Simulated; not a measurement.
# V_Th (0) in a 96-atom cell of ThSiO4 (I4_1/amd)

Wanted: the geometry of V_Th at charge 0 in ThSiO4 (I4_1/amd), and the states that it brings. We take a cell of 96 host atoms with 1 Th taken out.

Calculated with an electronic-structure code; plane-wave PAW DFT, PBEsol; relaxation and single points of a defect supercell.

## 1. The structure

The cell holds 95 atoms: 15 Th, 16 Si and 64 O. Its edges and angles: a = 11.891 Å, b = 11.891 Å, c = 11.891 Å, α = 106.3°, β = 106.3°, γ = 116.0°. It derives from ThSiO4 (space group I4_1/amd). Nearest the centre at fractional (0.750, 0.750, 0.500): O94 at 2.36 Å, O79 at 2.36 Å, O89 at 2.36 Å, O82 at 2.36 Å, O56 at 2.45 Å, O48 at 2.45 Å, O88 at 2.45 Å, O81 at 2.45 Å.

Screening for the image-charge correction: ε∞ = (3.70, 3.70, 3.93), ε0 = (13.49, 13.49, 12.00), from a response run on this crystal (DFPT, PBEsol) at that run's own cell.

The cell's shortest repeat is 11.9 Å.

The run is spin-polarised, with the moment locked to 2 μB.

## 2. Relaxing the atoms, PBEsol

Each atom starts 0.05 Å or so off its site in a random direction: a symmetric start keeps its symmetry, and would miss off-centre moves and Jahn–Teller distortions. Forces are taken at the zone centre alone. The moment is locked at 2 μB to get this spin state; other moments, where tried, are runs of their own.

q0_M2.relax/input.yaml

```yaml
crystal:
  lattice:
    - [-3.56516472, 3.56516472, 3.15100378]
    - [3.56516472, -3.56516472, 3.15100378]
    - [3.56516472, 3.56516472, -3.15100378]
  atoms:
    - { symbol: Th, position: [0.5, 0.5, 0.0] }
    - { symbol: Th, position: [0.25, 0.75, 0.5] }
    - { symbol: Si, position: [0.0, 0.0, 0.0] }
    - { symbol: Si, position: [0.75, 0.25, 0.5] }
    - { symbol: O, position: [0.166937, 0.344175, 0.177237] }
    - { symbol: O, position: [0.7397, 0.416937, 0.322763] }
    - { symbol: O, position: [0.094175, 0.416937, 0.677237] }
    - { symbol: O, position: [0.166937, 0.9897, 0.822763] }
    - { symbol: O, position: [0.655825, 0.833063, 0.822763] }
    - { symbol: O, position: [0.583063, 0.2603, 0.677237] }
    - { symbol: O, position: [0.583063, 0.905825, 0.322763] }
    - { symbol: O, position: [0.0103, 0.833063, 0.177237] }
  supercell: [2, 2, 2]
  defects: [{ vacancy: 84 }]
basis:
  ecutwfc: 420
  xc_grid: 2
hamiltonian:
  xc: pbesol
  pseudopotentials: { kind: paw, paw: { folder: soft_1 }, xc_functional: pbe }
kpoints:
  mp_grid: { grid: [1, 1, 1] }
magnetization:
  spin_polarized: true
  initial_magnetization: 2
  spin_locking: { lock_magnetization: hard }
scf:
  occupations: { method: fixed }
  max_iter: 60
output:
  forces: true
  charged_corrections:
    epsilon: [3.7, 3.7, 3.93]
    static_epsilon: [13.49, 13.49, 12.0]
    defect_position: [0.75, 0.75, 0.5]
relax:
  f_tol: 0.02
  max_steps: 60
  random_displacement: { amplitude: 0.05, seed: 3249 }
checkpoint:
  write: "../q0_M2.relax.run"
  compress: false
  write_wavefunctions: true
  write_every: 100000
```

The run is started by

```console
$ dft run input.yaml --threads 4 --pin off --max-ram 17899MiB --backend cpu --events-out ev --progress --plain --runs-dir out
```

Numbers of over 12 decimals in the logs are rounded to 6 here.

What it wrote:

```text
[... repeated set-up lines and file paths are left out, and long positions are rounded to six places ...]
Engine: dft, aarch64-unknown-linux-gnu
Pseudopotentials: kind: paw
Pseudopotential: Th, paw, valence charge 12, recommended cutoff 420 eV (normal), soft_1/Th.paw
Pseudopotential: Si, paw, valence charge 4, recommended cutoff 420 eV (normal), soft_1/Si.paw
Pseudopotential: O, paw, valence charge 6, recommended cutoff 420 eV (normal), soft_1/O.paw
Functional definition: PBEsol
  exchange = pbesol_x
  correlation = pbesol_c
Crystal: 95 atoms, lattice volume = 1281.617 Å³
Basis set: ecut = 420 eV, 25017 PW (Γ), exchange–correlation on 160×160×160 points (8 copies of the dense FFT grid, shifted against one another)
Bands: 410, of which v1, the nominal top of the filled ones, is band 314 counted from 1 (313 counted from 0)
Symmetry: 1 space group operations
k-points: 1
Non-local potential: Th, projectors of the file, l = 0: 3, l = 1: 2, l = 2: 2, l = 3: 3
Non-local potential: Si, projectors of the file, l = 0: 2, l = 1: 2, l = 2: 1
Non-local potential: O, projectors of the file, l = 0: 2, l = 1: 2, l = 2: 1
PAW form: soft (Blöchl's): semilocal exchange-correlation on the pseudo side does not see the compensation charge
PAW frozen core: Th, regenerated for the run's functional, and the local potential with it (the file was generated under x = pbe(κ = 0.804, μ = 0.219515), c = pbe(β = 0.066725))
PAW frozen core: Si, regenerated for the run's functional, and the local potential with it (the file was generated under x = pbe(κ = 0.804, μ = 0.219515), c = pbe(β = 0.066725))
PAW frozen core: O, regenerated for the run's functional, and the local potential with it (the file was generated under x = pbe(κ = 0.804, μ = 0.219515), c = pbe(β = 0.066725))
PAW one-centre angular grid: Th, 590 points (default); XC on 64 Gauss nodes
PAW one-centre angular grid: Si, 110 points (default); XC on 64 Gauss nodes
PAW one-centre angular grid: O, 110 points (default); XC on 64 Gauss nodes
Initial density: superposition of atomic densities (chi_scale 0.1, normalization cell, long waves kept (reshape's long-wave potential 0.49 eV rms))
Starting moments: Σ|m| = 2 μB on 95 of 95 sites
Initial wavefunctions: pseudopotential atomic-orbital guess
Functional: x = pbesol(κ = 0.804, μ = 0.123457), c = pbesol(β = 0.046)
SCF iter   1: F=—  HF=-241934.062996 eV  |F-HF|=—  |Δ(HF+E_count)|=         —  Δρ=4.22e-2 (↑3.58e-2 ↓4.22e-2)  dr2=1.35e2  dr2_m=7.98e-1  M=2.000 μB ∫|m|=2.110 μB  β_m=0.30  ethr=3.10e-3  ⟨swp⟩=4.0  Hψ=2644  notcnv=0  defer=182
preconditioner: auto → Resta (q_TF=auto, 2.422 Å⁻¹)  ε∞=5.8  [insulator: Δε(μ)=0.030 eV  Ē_g=11.580 eV  n_scr=296 (ndim 8)  ℏωp=25.4 eV  f_vac=0.003  ε∞_Penn≈5.8]
spin=Collinear: Resta preconditioning applied to the charge; magnetization (m = ρ↑ − ρ↓) channel mixes plain (no charge-response kernel on spin).
SCF iter   2: F=—  HF=-241918.111702 eV  |F-HF|=—  |Δ(HF+E_count)|=    1.60e1  Δρ=3.24e-2 (↑2.76e-2 ↓3.24e-2)  dr2=6.92e1  dr2_m=8.74e-1  M=2.000 μB ∫|m|=2.152 μB  β_m=0.41  ethr=3.10e-3  ⟨swp⟩=3.0  Hψ=1367  notcnv=0  defer=185
SCF iter   3: F=—  HF=-241911.274223 eV  |F-HF|=—  |Δ(HF+E_count)|=    6.84e0  Δρ=3.25e-2 (↑2.19e-2 ↓3.25e-2)  dr2=4.88e1  dr2_m=1.13e0  M=2.000 μB ∫|m|=2.412 μB  β_m=0.42  ethr=3.10e-3  ⟨swp⟩=4.0  Hψ=1351  notcnv=0  defer=184
SCF iter   4: F=—  HF=-241906.623902 eV  |F-HF|=—  |Δ(HF+E_count)|=    4.65e0  Δρ=2.93e-2 (↑1.80e-2 ↓2.93e-2)  dr2=4.38e1  dr2_m=8.74e-1  M=2.000 μB ∫|m|=2.259 μB  β_m=0.38  ethr=3.10e-3  ⟨swp⟩=3.5  Hψ=1239  notcnv=0  defer=186
SCF iter   5: F=—  HF=-241905.194304 eV  |F-HF|=—  |Δ(HF+E_count)|=    1.43e0  Δρ=2.40e-2 (↑1.76e-2 ↓2.40e-2)  dr2=3.38e1  dr2_m=4.39e-1  M=2.000 μB ∫|m|=2.207 μB  β_m=0.36  ethr=3.10e-3  ⟨swp⟩=2.0  Hψ=1327  notcnv=0  defer=187
SCF iter   6: F=—  HF=-241905.467068 eV  |F-HF|=—  |Δ(HF+E_count)|=   2.73e-1  Δρ=2.70e-2 (↑1.80e-2 ↓2.70e-2)  dr2=3.98e1  dr2_m=6.74e-1  M=2.000 μB ∫|m|=2.218 μB  β_m=0.27  ethr=3.10e-3  ⟨swp⟩=2.0  Hψ=1016  notcnv=0  defer=186
SCF iter   7: F=—  HF=-241904.478098 eV  |F-HF|=—  |Δ(HF+E_count)|=   9.89e-1  Δρ=1.61e-2 (↑1.12e-2 ↓1.61e-2)  dr2=1.26e1  dr2_m=2.38e-1  M=2.000 μB ∫|m|=2.320 μB  β_m=0.27  ethr=3.10e-3  ⟨swp⟩=2.0  Hψ=776  notcnv=0  defer=185
SCF iter   8: F=—  HF=-241903.965928 eV  |F-HF|=—  |Δ(HF+E_count)|=   5.12e-1  Δρ=1.46e-2 (↑7.63e-3 ↓1.46e-2)  dr2=1.07e1  dr2_m=2.95e-1  M=2.000 μB ∫|m|=2.637 μB  β_m=0.29  ethr=2.01e-3  ⟨swp⟩=2.0  Hψ=739  notcnv=0  defer=188
SCF iter   9: F=—  HF=-241903.887441 eV  |F-HF|=—  |Δ(HF+E_count)|=   7.85e-2  Δρ=1.10e-2 (↑8.99e-3 ↓1.10e-2)  dr2=6.43e0  dr2_m=3.15e-1  M=2.000 μB ∫|m|=2.911 μB  β_m=0.29  ethr=1.70e-3  ⟨swp⟩=2.0  Hψ=742  notcnv=0  defer=186
SCF iter  10: F=—  HF=-241903.884783 eV  |F-HF|=—  |Δ(HF+E_count)|=   2.66e-3  Δρ=1.35e-2 (↑7.31e-3 ↓1.35e-2)  dr2=5.76e0  dr2_m=5.82e-1  M=2.000 μB ∫|m|=2.877 μB  β_m=0.37  ethr=1.02e-3  ⟨swp⟩=2.0  Hψ=639  notcnv=0  defer=187
SCF iter  11: F=—  HF=-241903.861679 eV  |F-HF|=—  |Δ(HF+E_count)|=   2.31e-2  Δρ=1.28e-2 (↑3.89e-3 ↓1.28e-2)  dr2=3.15e0  dr2_m=5.11e-1  M=2.000 μB ∫|m|=3.354 μB  β_m=0.23  ethr=9.16e-4  ⟨swp⟩=2.0  Hψ=639  notcnv=0  defer=186
SCF iter  12: F=—  HF=-241903.880971 eV  |F-HF|=—  |Δ(HF+E_count)|=   1.93e-2  Δρ=9.36e-3 (↑4.01e-3 ↓9.36e-3)  dr2=1.86e0  dr2_m=2.58e-1  M=2.000 μB ∫|m|=3.096 μB  β_m=0.32  ethr=5.02e-4  ⟨swp⟩=2.0  Hψ=755  notcnv=0  defer=187
SCF iter  13: F=—  HF=-241903.905612 eV  |F-HF|=—  |Δ(HF+E_count)|=   2.46e-2  Δρ=9.10e-3 (↑3.23e-3 ↓9.10e-3)  dr2=1.36e0  dr2_m=2.90e-1  M=2.000 μB ∫|m|=3.337 μB  β_m=0.45  ethr=2.97e-4  ⟨swp⟩=3.5  Hψ=780  notcnv=0  defer=188
SCF iter  14: F=—  HF=-241903.904065 eV  |F-HF|=—  |Δ(HF+E_count)|=   1.55e-3  Δρ=6.94e-3 (↑4.00e-3 ↓6.94e-3)  dr2=1.06e0  dr2_m=1.89e-1  M=2.000 μB ∫|m|=3.555 μB  β_m=0.43  ethr=2.17e-4  ⟨swp⟩=2.0  Hψ=656  notcnv=0  defer=188
SCF iter  15: F=—  HF=-241903.927863 eV  |F-HF|=—  |Δ(HF+E_count)|=   2.38e-2  Δρ=7.27e-3 (↑1.90e-3 ↓7.27e-3)  dr2=1.03e0  dr2_m=1.65e-1  M=2.000 μB ∫|m|=3.529 μB  β_m=0.27  ethr=1.69e-4  ⟨swp⟩=2.0  Hψ=1118  notcnv=0  defer=188
SCF iter  16: F=—  HF=-241903.909098 eV  |F-HF|=—  |Δ(HF+E_count)|=   1.88e-2  Δρ=2.87e-3 (↑2.76e-3 ↓2.87e-3)  dr2=2.33e-1  dr2_m=5.40e-2  M=2.000 μB ∫|m|=3.670 μB  β_m=0.29  ethr=1.64e-4  ⟨swp⟩=2.0  Hψ=649  notcnv=0  defer=188
SCF iter  17: F=—  HF=-241903.930640 eV  |F-HF|=—  |Δ(HF+E_count)|=   2.15e-2  Δρ=7.88e-3 (↑1.28e-3 ↓7.88e-3)  dr2=1.08e0  dr2_m=1.85e-1  M=2.000 μB ∫|m|=3.838 μB  β_m=0.27  ethr=3.71e-5  ⟨swp⟩=2.5  Hψ=1123  notcnv=0  defer=188  recentre
[...]
SCF iter   1: F=—  HF=-241907.474056 eV  |F-HF|=—  |Δ(HF+E_count)|=         —  Δρ=3.96e-4 (↑1.22e-4 ↓3.96e-4)  dr2=3.34e-3  dr2_m=4.71e-4  M=2.000 μB ∫|m|=3.753 μB  β_m=0.30  ethr=2.26e-5  ⟨swp⟩=4.0  Hψ=1010  notcnv=0  defer=188
SCF iter   2: F=—  HF=-241907.475775 eV  |F-HF|=—  |Δ(HF+E_count)|=   1.72e-3  Δρ=2.24e-3 (↑1.14e-4 ↓2.24e-3)  dr2=1.00e-1  dr2_m=1.40e-2  M=2.000 μB ∫|m|=3.776 μB  β_m=0.30  ethr=5.31e-7  ⟨swp⟩=2.0  Hψ=1243  notcnv=0  defer=182
SCF iter   3: F=—  HF=-241907.474088 eV  |F-HF|=—  |Δ(HF+E_count)|=   1.69e-3  Δρ=2.77e-4 (↑7.78e-5 ↓2.77e-4)  dr2=1.51e-3  dr2_m=2.24e-4  M=2.000 μB ∫|m|=3.753 μB  β_m=0.29  ethr=5.31e-7  ⟨swp⟩=2.0  Hψ=1159  notcnv=0  defer=182
SCF iter   4: F=—  HF=-241907.474097 eV  |F-HF|=—  |Δ(HF+E_count)|=   8.91e-6  Δρ=1.87e-4 (↑6.08e-5 ↓1.87e-4)  dr2=8.35e-4  dr2_m=9.44e-5  M=2.000 μB ∫|m|=3.756 μB  β_m=0.24  ethr=2.41e-7  ⟨swp⟩=1.5  Hψ=639  notcnv=0  defer=182
SCF iter   5: F=—  HF=-241907.474059 eV  |F-HF|=—  |Δ(HF+E_count)|=   3.79e-5  Δρ=6.42e-5 (↑3.02e-5 ↓6.42e-5)  dr2=9.07e-5  dr2_m=1.31e-5  M=2.000 μB ∫|m|=3.755 μB  β_m=0.24  ethr=1.33e-7  ⟨swp⟩=1.5  Hψ=639  notcnv=0  defer=182
SCF iter   6: F=—  HF=-241907.476032 eV  |F-HF|=—  |Δ(HF+E_count)|=   1.97e-3  Δρ=1.99e-5 (↑1.13e-5 ↓1.99e-5)  dr2=6.94e-6  dr2_m=1.17e-6  M=2.000 μB ∫|m|=3.755 μB  β_m=0.26  ethr=1.44e-8  ⟨swp⟩=1.5  Hψ=648  notcnv=0  defer=182
SCF iter   7: F=—  HF=-241907.476032 eV  |F-HF|=—  |Δ(HF+E_count)|=   1.61e-7  Δρ=1.59e-5 (↑6.82e-6 ↓1.59e-5)  dr2=5.17e-6  dr2_m=7.53e-7  M=2.000 μB ∫|m|=3.756 μB  β_m=0.28  ethr=1.10e-9  ⟨swp⟩=2.0  Hψ=1050  notcnv=0  defer=182
SCF iter   8: F=—  HF=-241907.476032 eV  |F-HF|=—  |Δ(HF+E_count)|=   9.18e-8  Δρ=1.14e-5 (↑4.71e-6 ↓1.14e-5)  dr2=3.04e-6  dr2_m=3.69e-7  M=2.000 μB ∫|m|=3.756 μB  β_m=0.26  ethr=8.24e-10  ⟨swp⟩=2.0  Hψ=708  notcnv=0  defer=182
SCF iter   9: F=—  HF=-241907.476032 eV  |F-HF|=—  |Δ(HF+E_count)|=   6.18e-8  Δρ=7.29e-6 (↑2.66e-6 ↓7.29e-6)  dr2=1.13e-6  dr2_m=1.52e-7  M=2.000 μB ∫|m|=3.755 μB  β_m=0.25  ethr=4.83e-10  ⟨swp⟩=2.0  Hψ=897  notcnv=0  defer=182
SCF iter  10: F=—  HF=-241907.476032 eV  |F-HF|=—  |Δ(HF+E_count)|=   1.77e-8  Δρ=2.19e-6 (↑1.53e-6 ↓2.19e-6)  dr2=1.32e-7  dr2_m=1.37e-8  M=2.000 μB ∫|m|=3.756 μB  β_m=0.29  ethr=1.80e-10  ⟨swp⟩=1.0  Hψ=638  notcnv=0  defer=182
SCF iter  11: F=—  HF=-241907.476032 eV  |F-HF|=—  |Δ(HF+E_count)|=   3.66e-8  Δρ=4.66e-6 (↑1.22e-6 ↓4.66e-6)  dr2=5.09e-7  dr2_m=6.04e-8  M=2.000 μB ∫|m|=3.756 μB  β_m=0.24  ethr=1.59e-11  ⟨swp⟩=3.0  Hψ=1981  notcnv=0  recentre
SCF iter  12: F=—  HF=-241907.476032 eV  |F-HF|=—  |Δ(HF+E_count)|=   1.07e-8  Δρ=3.23e-6 (↑7.28e-7 ↓3.23e-6)  dr2=2.00e-7  dr2_m=3.11e-8  M=2.000 μB ∫|m|=3.756 μB  β_m=0.32  ethr=2.09e-11  ⟨swp⟩=2.0  Hψ=651  notcnv=0  defer=182
iter 13 did not close the SCF: its close was put off for a magnetic moment that had not settled (scf_convergence_deferred on its scf_iter line)
SCF iter  13: F=-241907.476032 eV  HF=-241907.476032 eV  |F-HF|=2.07e-8  |Δ(HF+E_count)|=   9.66e-9  Δρ=1.22e-6 (↑4.17e-7 ↓1.22e-6)  dr2=3.51e-8  dr2_m=4.04e-9  M=2.000 μB ∫|m|=3.756 μB  β_m=0.30  ethr=1.59e-11  ⟨swp⟩=3.0  Hψ=1498  notcnv=0
SCF iter  14: F=-241907.476032 eV  HF=-241907.476032 eV  |F-HF|=8.73e-11  |Δ(HF+E_count)|=   3.35e-9  Δρ=2.79e-7 (↑2.24e-7 ↓2.79e-7)  dr2=2.89e-9  dr2_m=2.24e-10  M=2.000 μB ∫|m|=3.756 μB  ethr=5.58e-12  ⟨swp⟩=1.5  Hψ=1480  notcnv=0
SCF 10 converged in 14 iterations: F = -241907.476032 eV  dr2 = 2.89e-9
relax step  10: F+E_penalty+E_count = -241907.47603225 eV  Δ(F+E_penalty+E_count) = -4.733e-4 eV  max|allowed force component| = 8.343e-3 eV/Å  Δτ_max = 0.0056 Å  (14 SCF iters, accepted)
NSCF: frozen V_eff on 1 k-points
the band table was solved once a step of the walk had ended and its energy, with any forces and stress, was formed, with the checks that follow a solve (3828 applications of the Hamiltonian). They found nothing against the state; [...]
SCF converged after 14 iterations
Stability checked in part: among states of this total moment the steps that led to this state did not find it unstable. No probe was made; neither looks for a lower state of another moment (fixed_total_moment; see scf.lower_state_search)
Magnetization: 2.0000 μB (315.0000 up, 313.0000 down)
Absolute magnetization: 3.7696 μB (∫|ρ↑−ρ↓|, with the PAW one-centre terms)
Spin contamination: 0.8786 ħ² per cell (⟨S²⟩ above its minimum at these occupations)
Per-site moments (μB) at R_I (Å): [(0.000909548, 0.967892), (0.00162757, 0.968335), (-7.833378623045925e-5, 0.676541), [... 92 left out ...]
Free energy (F): -241907.476032 eV
Harris-Foulkes:  -241907.476032 eV  (|F-HF|=8.73e-11)
Internal energy: -241907.476032 eV  (E = F + TS)
E sigma→0 (E₀):  -241907.476032 eV
Fermi energy:    7.117250 (↑ 7.040301, ↓ 7.117250) eV
--- Per-component energies (eV) ---
  E_band       = -1073.465460
  E_kinetic    = 14947.512993
  E_local      = -31507.583947  (includes V_loc(G=0)·N_el)
  E_nonlocal   = 5973.261022
  E_hartree    = 11182.964117
  E_xc         = -14372.744676
  E_vxc        = -9315.442402  (∫ρ·V_xc dr)
  E_paw        = -193111.445932  (= ΣΔE_a)
  E_vpaw       = -3537.191865  (= ΣTr[D̂ρ^β])
  E_aug_tail   = 0.050227  (compensation charges beyond the density's cutoff)
  E_ewald      = -35024.309835
  E_core_change = 4.819999  (= ΣΔE_core)
  E_smearing   = -0.000000  (= −TS)
  E_closure    = 0.000000  (closes the sum)
  Σ components = -241907.476032   (vs F -241907.476032, Δ=0.00e0)
--- Forces (eV/Å), atoms counted from 1 ---
  atom   1  Th     0.00200865    -0.00363948     0.00202073
  atom   2  Th     0.00192977    -0.00107124    -0.00176081
  [... 12 atoms left out ...]
  atom  15  Si    -0.00114151     0.00007556    -0.00357121
  [... 32 atoms left out ...]
  atom  48  O      0.00045329     0.00304245     0.00153350
  [... 7 atoms left out ...]
  atom  56  O      0.00145705    -0.00028296    -0.00009860
  [... 22 atoms left out ...]
  atom  79  O      0.00180778    -0.00068255     0.00185155
  [... 1 atom left out ...]
  atom  81  O      0.00064411    -0.00319371     0.00130618
  atom  82  O     -0.00018001    -0.00000603     0.00129704
  [... 3 atoms left out ...]
  atom  86  Si     0.00123870     0.00232569     0.00024571
  [... 1 atom left out ...]
  atom  88  O      0.00040654    -0.00080027    -0.00049292
  atom  89  O      0.00219679    -0.00136431     0.00200625
  [... 4 atoms left out ...]
  atom  94  O     -0.00308054     0.00037286     0.00008783
  [... 1 atom left out ...]
  max |Σ_I F_I| component: 3.83e-5 eV/Å
--- Band table (eV) ---
  k-point 0 ↑: bands = ["-29.4940", "-29.4835", "-29.4757", "-29.4656", [... 402 left out ...] "13.2461", "13.2474", "13.2497", "13.2716"]
  k-point 0 ↓: bands = ["-29.4921", "-29.4777", "-29.4751", "-29.4600", [... 402 left out ...] "13.2471", "13.2535", "13.2560", "13.2795"]
--- Relaxed structure (10 steps of the walk, 9 accepted, 0 SCFs on fresh bases) ---
  F+E_penalty+E_count = -241907.47603225 eV   max|allowed force component| = 8.343e-3 eV/Å
  atoms:
    - { symbol: Th, position: [0.249978, 0.249539, -9.191350409147071e-5] }
    - { symbol: Th, position: [0.121977, 0.372482, 0.249611] }
    [... 12 atoms left out ...]
    - { symbol: Si, position: [0.000238, -1.2421421581837455e-5, 0.499649] }
    [... 32 atoms left out ...]
    - { symbol: O, position: [0.018280, 0.926398, 0.592343] }
    [... 7 atoms left out ...]
    - { symbol: O, position: [0.574055, 0.482715, 0.408552] }
    [... 22 atoms left out ...]
    - { symbol: O, position: [0.536164, 0.704332, 0.328091] }
    [... 1 atom left out ...]
    - { symbol: O, position: [0.833955, 0.926391, 0.408011] }
    - { symbol: O, position: [0.794081, 0.624938, 0.330766] }
    [... 3 atoms left out ...]
    - { symbol: Si, position: [0.498254, 0.498144, 0.499765] }
    [... 1 atom left out ...]
    - { symbol: O, position: [0.574317, 0.665265, 0.590876] }
    - { symbol: O, position: [0.876144, 0.704327, 0.668047] }
    [... 4 atoms left out ...]
    - { symbol: O, position: [0.793223, 0.963241, 0.669907] }
    [... 1 atom left out ...]
```

The job ended after 6.3 min (4 threads of Arm Neoverse V2, shared host; peak memory 3.1 GiB; 25 min of CPU time).

Step by step:

| step | energy less that of the first step (eV) | largest force component (eV/Å) |
| --- | --- | --- |
| 1 | 0.0000 | 3.8112 |
| 2 | -2.3247 | 2.1857 |
| 3 | -3.2403 | 0.4608 |
| 4 | -3.3934 | 0.4074 |
| 5 | -3.5492 | 0.1241 |
| 6 | -3.5529 | 0.0899 |
| 7 | -3.5545 | 0.0438 |
| 8 | -3.5436 | 0.1475 |
| 9 | -3.5547 | 0.0338 |
| 10 | -3.5552 | 0.0083 |

Relaxation step 8 was tried and not accepted.

The atoms that moved most (Å, from the sites as typed, ahead of the random displacement, the mean shift of all atoms taken out):

| atom | dx | dy | dz | length |
| --- | --- | --- | --- | --- |
| O48 | 0.005 | 0.051 | 0.123 | 0.133 |
| O81 | 0.004 | -0.051 | 0.123 | 0.133 |
| O79 | -0.025 | -0.123 | -0.027 | 0.128 |
| O89 | -0.026 | 0.123 | -0.027 | 0.128 |
| O94 | 0.124 | 0.000 | 0.024 | 0.126 |
| Th38 | 0.002 | -0.106 | -0.068 | 0.126 |
| Th74 | 0.002 | 0.106 | -0.068 | 0.125 |
| O56 | -0.038 | 0.000 | -0.116 | 0.122 |

The largest force component ends at 0.0083 eV/Å, within the tolerance of 0.02 eV/Å. The energy fell by 3.56 eV, counted from the randomly displaced start.

The atoms nearest to the centre after the run:

```
atom  distance (Å)
 O82         2.476
 O94         2.484
 O89         2.486
 O79         2.487
 O88         2.566
 O56         2.572
 O48         2.580
 O81         2.581
```

[end of part 1 of 2]

[Logs are printed without paths, hosts, clocks, repeated set-up lines and the standing remarks that a program may print on its own settings, such as how far it seeks lower states.]

[Hosts, paths, dates, database ids (printed as entryN), source tags and the programs' standing remarks are cut or masked in the printed files.]

[A defect's name tells the site on which it was built; relaxed atoms can leave that site.]

[For some hosts the program warned that the k-mesh of the response run may be too coarse for force constants and the static dielectric constant; such warnings are not shown here.]
